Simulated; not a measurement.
# Mg_Ca in CaO (Fm-3m), charge 0, part 2 of 2

One charge state (0) of a substitutional impurity in CaO (Fm-3m), run in a cell of 54 host atoms with 1 Ca taken out and 1 Mg put in.

Plane-wave PAW DFT, r2SCAN; relaxation and single points of a defect supercell.

So far: The structure; Relaxing the atoms, r2SCAN.

## Step 3: Levels and charges at this geometry

Level of this step: plane-wave PAW DFT, r2SCAN; single point of a neutral defect supercell on the structure relaxed with r2SCAN; PAW set soft_1.

The relaxed structure is kept and the sampling changed to a 2×2×2 shifted mesh. This run also reports how far each state near the gap is spread.

The sampling is now a 2×2×2 shifted mesh.

Input file q0.point/input.yaml:

```yaml
crystal:
  checkpoint: "../q0.relax.run"
  host: checkpoint
basis:
  ecutwfc: 500
  xc_grid: 2
hamiltonian:
  xc: r2scan
  pseudopotentials: { kind: paw, paw: { folder: soft_1 } }
kpoints:
  mp_grid: { grid: [2, 2, 2], shift: [0.5, 0.5, 0.5] }
scf:
  occupations: { method: fermi_dirac, width: 0.01 }
  max_iter: 60
output:
  forces: true
  eigenvalues: true
  charged_corrections:
    epsilon: 3.85
    static_epsilon: 16.67
    defect_position: [0.666667, 0.666667, 0.333333]
  eigenstates: { localisation: true }
  populations: true
  band_densities: [{ bands: [v1, v1] }, { bands: [c1, c1] }]
  write_density: true
  write_potential: true
  volumetric_format: npy
checkpoint:
  read: "../q0.relax.run"
  write: "../q0.point.run"
  compress: false
  write_wavefunctions: false
  write_every: 100000
```

Started as:

```bash
$ dft run input.yaml --threads 4 --pin off --max-ram 7536MiB --backend cpu --events-out ev --progress --plain --runs-dir out
```

Numbers of over 12 decimals in the logs are rounded to 6 here.

What it wrote:

```text
[...]
crystal.checkpoint: the structure is that of <dir>, a `relax` run, at its step 5: its result, under r2scan at a charge of 0 e; 54 atoms read, 0 with a starting moment; crystal.structure_sha256 for this input is
[...]
Crystal: 54 atoms, lattice volume = 744.345 Å³
Basis set: ecut = 500 eV, 18883 PW (Γ), exchange–correlation on 150×150×150 points (8 copies of the dense FFT grid, shifted against one another)
Bands: 270, of which v1, the nominal top of the filled ones, is band 216 counted from 1 (215 counted from 0)
Symmetry: 1 space group operations
[...]
k-points: 4 of 8 (time reversal used)
[...]
SCF iter   6: F=-64743.961061 eV  HF=-64743.961061 eV  |F-HF|=1.67e-9  |Δ(HF+E_count)|=   1.78e-7  Δρ=1.43e-6  dr2=1.01e-8  dr2_τ=2.37e-9  ethr=2.31e-11  ⟨swp⟩=19.8  Hψ=9236  notcnv=0
SCF 1 converged in 6 iterations: F = -64743.961061 eV  dr2 = 1.01e-8
[...]
SCF converged after 6 iterations
Free energy (F): -64743.961061 eV
[...]
Internal energy: -64743.961061 eV  (E = F + TS)
E sigma→0 (E₀):  -64743.961061 eV
Fermi energy:    9.501046 eV
[...]
--- Forces (eV/Å), atoms counted from 1 ---
  atom   1  Ca     0.00530181     0.00133416     0.00008210
  atom   2  O      0.00403601     0.00099077    -0.00008713
  [... 6 atoms left out ...]
  atom   9  Ca     0.00081697    -0.00017915    -0.00099596
  [... 3 atoms left out ...]
  atom  13  Ca    -0.00008819    -0.00081316    -0.00198508
  [... 1 atom left out ...]
  atom  15  Ca     0.00170539     0.00017593    -0.00014831
  [... 12 atoms left out ...]
  atom  28  O      0.00003994     0.00011937    -0.00724884
  [... 3 atoms left out ...]
  atom  32  O      0.00258069    -0.01076930     0.00115899
  [... 1 atom left out ...]
  atom  34  O      0.00319471    -0.00031883    -0.00166570
  [... 9 atoms left out ...]
  atom  44  O     -0.00347445     0.00069217     0.00240764
  [... 1 atom left out ...]
  atom  46  O     -0.00195674    -0.00514521    -0.00064224
  [... 3 atoms left out ...]
  atom  50  O     -0.00214285    -0.00226592    -0.00197384
  atom  51  Mg     0.00294599     0.00739892     0.00645239
  [... 3 atoms left out ...]
  max |Σ_I F_I| component: 6.79e-2 eV/Å
--- Band table (eV) ---
[...]
[... further k-points left out ...]
--- Löwdin populations: 54 sites ---
  site symbol       q [e]
     0     Ca      8.3380
     1      O      7.3678
  [... 6 atoms left out ...]
     8     Ca      8.3381
  [... 3 atoms left out ...]
    12     Ca      8.3381
  [... 1 atom left out ...]
    14     Ca      8.3381
  [... 12 atoms left out ...]
    27      O      7.3675
  [... 3 atoms left out ...]
    31      O      7.3676
  [... 1 atom left out ...]
    33      O      7.3673
  [... 9 atoms left out ...]
    43      O      7.3674
  [... 1 atom left out ...]
    45      O      7.3671
  [... 3 atoms left out ...]
    49      O      7.3672
    50     Mg      8.4653
  [... 3 atoms left out ...]
  spilling = 0.018092 (of n_electrons = 432.000000)
--- Band densities, each state counted as filled ---
  window                                       electrons  max residual (eV)  cut levels
  bands: [v1, v1]                               2.000000             3.1e-9           1
  bands: [c1, c1]                               2.000000             2.5e-5           1
```

Run time: 2 min. Hardware: 4 threads of Arm Neoverse V1, shared host; peak memory 4.7 GiB; 7.2 min of CPU time.

Under r2SCAN at a 2×2×2 shifted mesh the largest force component on this structure is 0.01 eV/Å.

From eigenstates.tsv, first k-point; energies on the run's zero. The participation number counts the atoms that a state is spread over, of 54; bands count from 0.

| spin | band | energy (eV) | occupation | participation | largest share on | share |
| --- | --- | --- | --- | --- | --- | --- |
| both | 210 | 6.913 | 2.00 | 23.9 | O2 | 0.07 |
| both | 211 | 6.913 | 2.00 | 23.9 | O52 | 0.07 |
| both | 212 | 6.920 | 2.00 | 26.3 | O36 | 0.05 |
| both | 213 | 7.062 | 2.00 | 30.5 | O52 | 0.04 |
| both | 214 | 7.217 | 2.00 | 29.8 | O8 | 0.04 |
| both | 215 | 7.217 | 2.00 | 29.8 | O30 | 0.04 |
| both | 216 | 12.023 | 0.00 | 44.6 | Ca7 | 0.03 |
| both | 217 | 12.023 | 0.00 | 44.6 | Ca19 | 0.03 |
| both | 218 | 12.060 | 0.00 | 44.7 | Ca5 | 0.03 |
| both | 219 | 12.490 | 0.00 | 43.6 | Ca19 | 0.03 |
| both | 220 | 12.508 | 0.00 | 42.4 | Ca7 | 0.04 |

Under r2SCAN at the first k-point of a 2×2×2 shifted mesh, the highest filled state is spread over 30 of 54 atoms, and the lowest empty one, 4.81 eV above it, is spread over 45 of 54 atoms.

Valence electrons by atom (Löwdin), nearest atoms first, with the excess over far atoms of the same element, which can also hold differences between inequivalent host sites (the log counts sites from 0):

| atom | distance from the centre (Å) | electrons | excess |
| --- | --- | --- | --- |
| Mg51 | 0.01 | 8.465 | - |
| O44 | 2.29 | 7.367 | 0.000 |
| O50 | 2.30 | 7.367 | 0.000 |
| O32 | 2.30 | 7.368 | 0.000 |
| O46 | 2.30 | 7.367 | 0.000 |
| O28 | 2.30 | 7.368 | 0.000 |
| O34 | 2.31 | 7.367 | 0.000 |
| Ca13 | 3.36 | 8.338 | 0.000 |

Smooth density of the highest filled band in the ac plane at fractional y = 0.667, through the centre, with atoms of Ca and Mg within 0.45 Å of it.

Ten steps, logarithmic in the rise over the least value, from '0' (0.03 × 1e-3 Å⁻³) to '9' (1.13 × 1e-3 Å⁻³), each cell a mean:
```
99866766689976666568986677667
78757888668866788757875688875
56525799756643689865663478986
67764578766775468875677547886
57887446666898645665688753676
57898745766799863676578875477
85688767997678876898557876799
98656657998865666799865565689
99866766689976776568997677657
88757888668866899767886688875
56535899756654789975663478986
57764578866886468875676447886
57887446766898635665788753676
56898744766799864444689875477
75678767987578875204467876799
88655557998756654345535565689
99866665689976676545124677657
78657887568866788753324689875
56535788756643689875554479986
67764578766776457875687547887
57987446666898634665799864676
67898745766799864676689985477
86688767997578876898667887799
98656657998766666899865666689
```
Columns run along a (10.2 Å), rows up along c (10.2 Å). Atoms in or near the plane, at fractional coordinates: Ca at (0.00, 0.00), Ca at (0.00, 0.33), Ca at (0.00, 0.67), Ca at (0.33, 0.00), Ca at (0.34, 0.33), Ca at (0.34, 0.66), Ca at (0.67, 0.00), Mg at (0.67, 0.33), Ca at (0.67, 0.66).

Smooth density of the lowest empty band in the ac plane at fractional y = 0.667, through the centre, with atoms of Ca and Mg within 0.45 Å of it.

Ten steps, logarithmic in the rise over the least value, from '0' (0.01 × 1e-2 Å⁻³) to '9' (1.00 × 1e-2 Å⁻³), each cell a mean:
```
99977678999997777899999777899
99877677899997777788998777788
77776667778887777777777777777
77666666677777666666676677777
77666667777777777777666667777
87766677888777778888777777899
98776778999877778999977777999
99977778999987778999997777899
99987778999987667899998777799
99987777899987666789998877778
88877777777776655667777777777
77776777776665555555566677777
77776677776665443344455667777
87776778987665542222345567899
98776778999866542111134557899
99876678999986543210023456899
99977677999987544210112456789
99977677789987654332112345678
78877677778887665543333345667
77777677777777666555444445666
77777777777777777666555556677
87777778988777778888766666788
99877789999877778999976667899
99977779999987778999997767899
```
Columns run along a (10.2 Å), rows up along c (10.2 Å). Atoms in or near the plane, at fractional coordinates: Ca at (0.00, 0.00), Ca at (0.00, 0.33), Ca at (0.00, 0.67), Ca at (0.33, 0.00), Ca at (0.34, 0.33), Ca at (0.34, 0.66), Ca at (0.67, 0.00), Mg at (0.67, 0.33), Ca at (0.67, 0.66).

Valence density in the ac plane at fractional y = 0.667, through the centre, with atoms of Ca and Mg within 0.45 Å of it. It is the smooth field of the valence electrons, not physical close to the nuclei.

Ten steps, logarithmic in the rise over the least value, from '_' (0 e/Å³) to '@' (24 e/Å³), each cell a mean:
```
****==..______..==******--..______::++****++::______..--++
====--..________..--====--..________::--====::__________::
......______________......______________......____________
__________________________________________________________
__________________________________________________________
::____________::--::..__________..::--::____________::----
++--..______..--++**++::________::==++++==..________--++**
##**--________--**##**++::______..==**##**==..______::++**
****==..______..==******--..______::++****++::______..--++
====--..________..--++++--..________::==++==::__________::
......______________..::..____________....::..____________
__________________________________________________________
__________________________________________________________
::__________..::----..______________..______________::----
++--..______..--++**++::__________--****--________..--++**
##++--________--**##**++::________--%%@@%%::________--++##
****==..______..==******--..________++%%%%++________..--**
====--..________..--====--..__________::==::__________..--
......______________......________________________________
__________________________________________________________
__________________________________________________________
::__________..::----..__________..----::..__________::----
++--..______..==++**++::________::==****==..______..--++**
##++--______..--**##**++::______..==**##**==..______::++##
```
Columns run along a (10.2 Å), rows up along c (10.2 Å). Atoms in or near the plane, at fractional coordinates: Ca at (0.00, 0.00), Ca at (0.00, 0.33), Ca at (0.00, 0.67), Ca at (0.33, 0.00), Ca at (0.34, 0.33), Ca at (0.34, 0.66), Ca at (0.67, 0.00), Mg at (0.67, 0.33), Ca at (0.67, 0.66).

From the caveats of place-levels on the r2SCAN run of this state at a 2×2×2 shifted mesh, each cut to its opening words:

- charge 0: its alignment with the host at atomic sites is doubtful: the cell is too small to show whether the defect's potential has decayed: take a larger one

## Step 4: Summary of results

```yaml
charge: 0
total_moment: none, the run has no spin polarisation
energy_gained_in_the_first_finished_relaxation_of_this_state_as_set_up: 0.83 eV, from the randomly displaced start
largest_displacement_from_the_ideal_sites: 0.10 Å
neighbours_of_mg51: O 2.29, O 2.29, O 2.30, O 2.30, O 2.31, O 2.31 Å
move_of_mg51_off_its_site: 0.01 Å
highest_filled_state_at_the_first_k_point: spread over 30 of 54 atoms
lowest_empty_state_at_the_first_k_point: 4.81 eV above it, spread over 45 of 54 atoms
```

What this shows: At charge 0 the cell relaxes by 0.83 eV from its start (a figure that depends in part on that start) in its first finished relaxation; after the last one (r2SCAN) atoms stand up to 0.10 Å from the ideal sites; at the first k-point the highest filled state is spread over 30 of 54 atoms and the lowest empty one lies 4.81 eV above it. place-levels (r2SCAN) holds charge 0 at 0 μB, and puts (+1/0) at 0.00 eV (with band filling) and (0/−1) at 4.23 eV (with band filling) above the valence top, with a gap of 4.20 eV. The energy fell by 0.830 eV from the randomly displaced start; against the sites as typed, O32 ends farthest off, by 0.10 Å, once the mean shift is taken out. Keep in mind: r2SCAN makes the gap too small and tends to spread out bound carriers.

[Logs are printed without paths, hosts, clocks, repeated set-up lines and the standing remarks that a program may print on its own settings, such as how far it seeks lower states.]

[Hosts, paths, dates, database ids (printed as entryN), source tags and the programs' standing remarks are cut or masked in the printed files.]

[A defect's name tells the site on which it was built; relaxed atoms can leave that site.]

[For some hosts the program warned that the k-mesh of the response run may be too coarse for force constants and the static dielectric constant; such warnings are not shown here.]
